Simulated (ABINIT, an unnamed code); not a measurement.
# BAs (P6_3mc): bands and cutoff in G0W0 with ABINIT

What does each rung of G0W0 on BAs (P6_3mc) cost, and what does it buy?

Method: LDA and many-body steps on it, plane waves, in ABINIT 10.8.3.

This is a report of a sequence of runs, with most program output left out.

### Step 1. The structure

Symmetry: P6_3mc, No. 186, hexagonal system. Conventional cell: a = 3.391 Å, b = 3.391 Å, c = 5.610 Å, α = 90.00°, β = 90.00°, γ = 120.00°. Nearest to B lie 4 As at 2.08 to 2.10 Å. As has 4 B at 2.08 to 2.10 Å nearest. Farther neighbours are not listed.

Structure file:

```cif
data_structure
_symmetry_space_group_name_H-M 'P 1'
_symmetry_Int_Tables_number 1
_cell_length_a 3.3909
_cell_length_b 3.3909
_cell_length_c 5.6095
_cell_angle_alpha 90.000
_cell_angle_beta 90.000
_cell_angle_gamma 120.000
_cell_volume 55.86
loop_
_atom_site_label
_atom_site_type_symbol
_atom_site_fract_x
_atom_site_fract_y
_atom_site_fract_z
_atom_site_occupancy
B1 B 0.33333 0.66667 0.37468 1
B2 B 0.66667 0.33333 0.87468 1
As3 As 0.33333 0.66667 0.00032 1
As4 As 0.66667 0.33333 0.50032 1
```

The cell and positions are those that the Materials Project relaxed with its own functionals (PBE, PBE+U or r2SCAN), kept fixed. This is not the form that BAs usually takes at ambient conditions.

### Step 2. Empty states on the mesh, 3×3×2 mesh, 210 bands

This step: ABINIT 10.8.3; DFT, LDA, plane waves, norm-conserving pseudopotentials.

The sums over transitions need many empty states on a uniform mesh; this step solves for them.

File run.abi:

```
acell 3*1.0 Angstrom
rprim 
  3.390934005812 -0.000000000003 0.000000000000
  -1.695467002904 2.936634991591 0.000000000000
  0.000000000000 0.000000000000 5.609546000000
ntypat 2
znucl 5 33
natom 4
typat 1 1 2 2
xred 
  0.333333333333 0.666666666667 0.374676000000
  0.666666666667 0.333333333333 0.874676000000
  0.333333333333 0.666666666667 0.000323000000
  0.666666666667 0.333333333333 0.500323000000
pp_dirpath "pseudos"
pseudos "B.upf, As.upf"
ecut 44
ngkpt 3 3 2
nshiftk 1
shiftk 0 0 0
kptopt 1
chksymbreak 0
iscf -2
irdden 1
istwfk *1
nband 210
nbdbuf 18
tolwfr 1e-09
nstep 60
prtvol 0
indata_prefix "in"
outdata_prefix "out"
tmpdata_prefix "tmp"
```

On the command line:

```
> OMP_NUM_THREADS=1 mpirun -n 4 abinit run.abi > log
```

Wall time 79 s (4 MPI ranks of Arm Neoverse V2, shared host); peak memory 0.41 GiB.

This step gave:

```
gap                                                           : 1.377 eV
k of the valence top                                          : 0, 0, 0
k of the conduction bottom                                    : 0.3333, 0.3333, 0
least direct gap                                              : 2.029 eV
k points computed                                             : 6
lowest point of the top converged band, above the valence top : 104.9747 eV
```

On this mesh the gap is 1.377 eV.

The density comes from a self-consistent run that is not shown.

### Step 3. Screening, 3×3×2 mesh, 46 bands, screening to 76.2 eV

The RPA dielectric matrix is built and inverted for each q.

This step: RPA screening on LDA, plane waves, norm-conserving pseudopotentials.

run.abi: that of step 2 with these lines changed.

```diff
@@ -22,10 +22,11 @@
 chksymbreak 0
-iscf -2
-irdden 1
 istwfk *1
-nband 210
-nbdbuf 18
-tolwfr 1e-09
-nstep 60
-prtvol 0
+occopt 1
+irdwfk 1
+optdriver 3
+nband 46
+ecuteps 2.8
+inclvkb 2
+awtr 1
+symchi 1
 indata_prefix "in"
```

It took 5.8 s on 4 MPI ranks; peak memory 0.64 GiB.

Numbers from this step:

```
ε∞ with local fields, on this mesh, along the program's q direction : 14.11
the same without local fields                                       : 15.60
plasma frequency                                                    : 35.83 eV
plane waves in the screening matrix                                 : 97
```

Local fields lower ε∞ by 10 %. On a Γ-centred mesh this coarse the value itself is usually too large, while a short band sum pulls it down.

### Step 4. 46 bands, 76.2 eV

The self-energy is evaluated for the states that the input lists, and the levels follow from it, in one-shot runs by the linearised quasiparticle equation.

This step: G0W0 on LDA, plane waves, norm-conserving pseudopotentials.

run.abi: that of step 3 with these lines changed.

```diff
@@ -25,8 +25,17 @@
 irdwfk 1
-optdriver 3
+optdriver 4
 nband 46
+gwcalctyp 0
+ecutsigx 44
+symsigma 1
+nkptgw 2
+kptgw 
+  0.0000000000 0.0000000000 0.0000000000
+  0.3333333333 0.3333333333 0.0000000000
+bdgw 
+  25 29
+  24 29
 ecuteps 2.8
-inclvkb 2
-awtr 1
-symchi 1
+irdscr 1
+ppmodel 1
 indata_prefix "in"
```

Wall time 3.2 s (4 MPI ranks); peak memory 0.56 GiB.

This step gave:

- G0W0 gap on the points computed: 1.691 eV
- starting gap on the mesh: 1.377 eV
- k of the valence top: 0, 0, 0
- k of the conduction bottom: 0.3333, 0.3333, 0
- Z at the valence top: 0.812
- Z at the conduction bottom: 0.829
- least direct G0W0 gap on the computed points: 2.715 eV

The gap on the mesh goes from 1.38 eV to 1.69 eV, a correction of +0.31 eV.

### Step 5. Screening, 3×3×2 mesh, 94 bands, screening to 141.5 eV

This step: RPA screening on LDA, plane waves, norm-conserving pseudopotentials.

run.abi: that of step 4 with these lines changed.

```diff
@@ -25,17 +25,8 @@
 irdwfk 1
-optdriver 4
-nband 46
-gwcalctyp 0
-ecutsigx 44
-symsigma 1
-nkptgw 2
-kptgw 
-  0.0000000000 0.0000000000 0.0000000000
-  0.3333333333 0.3333333333 0.0000000000
-bdgw 
-  25 29
-  24 29
-ecuteps 2.8
-irdscr 1
-ppmodel 1
+optdriver 3
+nband 94
+ecuteps 5.2
+inclvkb 2
+awtr 1
+symchi 1
 indata_prefix "in"
```

Wall time 18 s (4 MPI ranks); peak memory 1 GiB; 71 s of CPU time.

Numbers from this step:

| Property | Result |
| --- | --- |
| ε∞ with local fields, on this mesh, along the program's q direction | 14.07 |
| the same without local fields | 15.64 |
| plasma frequency | 35.83 eV |
| plane waves in the screening matrix | 233 |

### Step 6. 94 bands, 141.5 eV

This step: G0W0 on LDA, plane waves, norm-conserving pseudopotentials.

run.abi: that of step 5 with these lines changed.

```diff
@@ -25,8 +25,17 @@
 irdwfk 1
-optdriver 3
+optdriver 4
 nband 94
+gwcalctyp 0
+ecutsigx 44
+symsigma 1
+nkptgw 2
+kptgw 
+  0.0000000000 0.0000000000 0.0000000000
+  0.3333333333 0.3333333333 0.0000000000
+bdgw 
+  25 29
+  24 29
 ecuteps 5.2
-inclvkb 2
-awtr 1
-symchi 1
+irdscr 1
+ppmodel 1
 indata_prefix "in"
```

Elapsed: 6.9 s, on 4 MPI ranks; peak memory 0.76 GiB.

Numbers from this step:

```yaml
g0w0_gap_on_the_points_computed: 1.822 eV
starting_gap_on_the_mesh: 1.377 eV
k_of_the_valence_top: 0, 0, 0
k_of_the_conduction_bottom: 0.3333, 0.3333, 0
z_at_the_valence_top: 0.806
z_at_the_conduction_bottom: 0.824
least_direct_g0w0_gap_on_the_computed_points: 2.708 eV
```

Against G0W0 in ABINIT (3×3×2 mesh, 46 bands, screening to 76.2 eV, Godby-Needs plasmon pole), the gap moves by +0.131 eV.

### Step 7. Screening, 3×3×2 mesh, 192 bands, screening to 217.7 eV

This step: RPA screening on LDA, plane waves, norm-conserving pseudopotentials.

run.abi: that of step 6 with these lines changed.

```diff
@@ -25,17 +25,8 @@
 irdwfk 1
-optdriver 4
-nband 94
-gwcalctyp 0
-ecutsigx 44
-symsigma 1
-nkptgw 2
-kptgw 
-  0.0000000000 0.0000000000 0.0000000000
-  0.3333333333 0.3333333333 0.0000000000
-bdgw 
-  25 29
-  24 29
-ecuteps 5.2
-irdscr 1
-ppmodel 1
+optdriver 3
+nband 192
+ecuteps 8
+inclvkb 2
+awtr 1
+symchi 1
 indata_prefix "in"
```

Elapsed: 47 s, on 4 MPI ranks; peak memory 1.2 GiB; 3.1 min of CPU time.

This step gave:

| Property | Result |
| --- | --- |
| ε∞ with local fields, on this mesh, along the program's q direction | 14.11 |
| the same without local fields | 15.65 |
| plasma frequency | 35.83 eV |
| plane waves in the screening matrix | 391 |

### Step 8. 192 bands, 217.7 eV

This step: G0W0 on LDA, plane waves, norm-conserving pseudopotentials.

run.abi: that of step 7 with these lines changed.

```diff
@@ -25,8 +25,17 @@
 irdwfk 1
-optdriver 3
+optdriver 4
 nband 192
+gwcalctyp 0
+ecutsigx 44
+symsigma 1
+nkptgw 2
+kptgw 
+  0.0000000000 0.0000000000 0.0000000000
+  0.3333333333 0.3333333333 0.0000000000
+bdgw 
+  25 29
+  24 29
 ecuteps 8
-inclvkb 2
-awtr 1
-symchi 1
+irdscr 1
+ppmodel 1
 indata_prefix "in"
```

It took 24 s on 4 MPI ranks; peak memory 1.2 GiB; 97 s of CPU time.

This step gave:

```yaml
g0w0_gap_on_the_points_computed: 1.96 eV
starting_gap_on_the_mesh: 1.377 eV
k_of_the_valence_top: 0, 0, 0
k_of_the_conduction_bottom: 0.3333, 0.3333, 0
least_direct_g0w0_gap_on_the_computed_points: 2.714 eV
```

Against G0W0 in ABINIT (3×3×2 mesh, 94 bands, screening to 141.5 eV, Godby-Needs plasmon pole), the gap moves by +0.138 eV.

### Step 9. The runs together

Times are wall times on 4 MPI ranks of Arm Neoverse V2, shared host, good to a factor of about two. A run's time includes the screening step that it read.

```
                run   mesh  bands  screening cutoff (eV)  DFT gap (eV)  gap on the mesh (eV)  direct (eV)  ε∞ used   time
  46 bands, 76.2 eV  3×3×2     46                   76.2         1.377                 1.691        2.715    14.11  8.9 s
 94 bands, 141.5 eV  3×3×2     94                  141.5         1.377                 1.822        2.708    14.07   25 s
192 bands, 217.7 eV  3×3×2    192                  217.7         1.377                 1.960        2.714    14.11   71 s
```

### Step 10. Outcome

```
46 bands, 76.2 eV   : 1.691 eV
94 bands, 141.5 eV  : 1.822 eV
192 bands, 217.7 eV : 1.960 eV
known limits        : not at the basis limit; no spin-orbit coupling; coarse k mesh
```

What this shows: From the first rung to the last the gap moves by +0.27 eV for 8.0 times the time. The steps are not yet shrinking, so no limit is drawn. In the G0W0 runs levels were corrected at 2 k points alone, so a gap called «on the mesh» is the least over those, and an edge elsewhere would be missed. A denser mesh or path gives a starting gap of 1.10 eV: the GW mesh misses a band edge, so its gaps are not the fundamental one. The 3×3×2 mesh is coarse for this cell, which bears on the long-range parts of exchange and screening. The many-body steps are scalar-relativistic: spin-orbit coupling is not in them.

[Paths, hosts, dates, memory and timing lines, banners, echoed tables and standing remarks are left out of the program output.]

[Logs are printed without paths, hosts, clocks, repeated set-up lines and the standing remarks that a program may print on its own settings, such as how far it seeks lower states.]

[Runs of the session that timed out or met a known fault of the program may be left out.]

[Hosts, paths, dates, database ids (printed as entryN), source tags and the programs' standing remarks are cut or masked in the printed files.]

[G0W0 gaps are taken among the corrected bands and points alone; a level outside them can change the order at an edge.]

[Where the unnamed code stands beside ABINIT at settings called matched, ABINIT's density can come from a denser mesh and the files from another edition; pairs whose starting gaps differed by over 0.03 eV were left out, so agreement reads better than it is.]
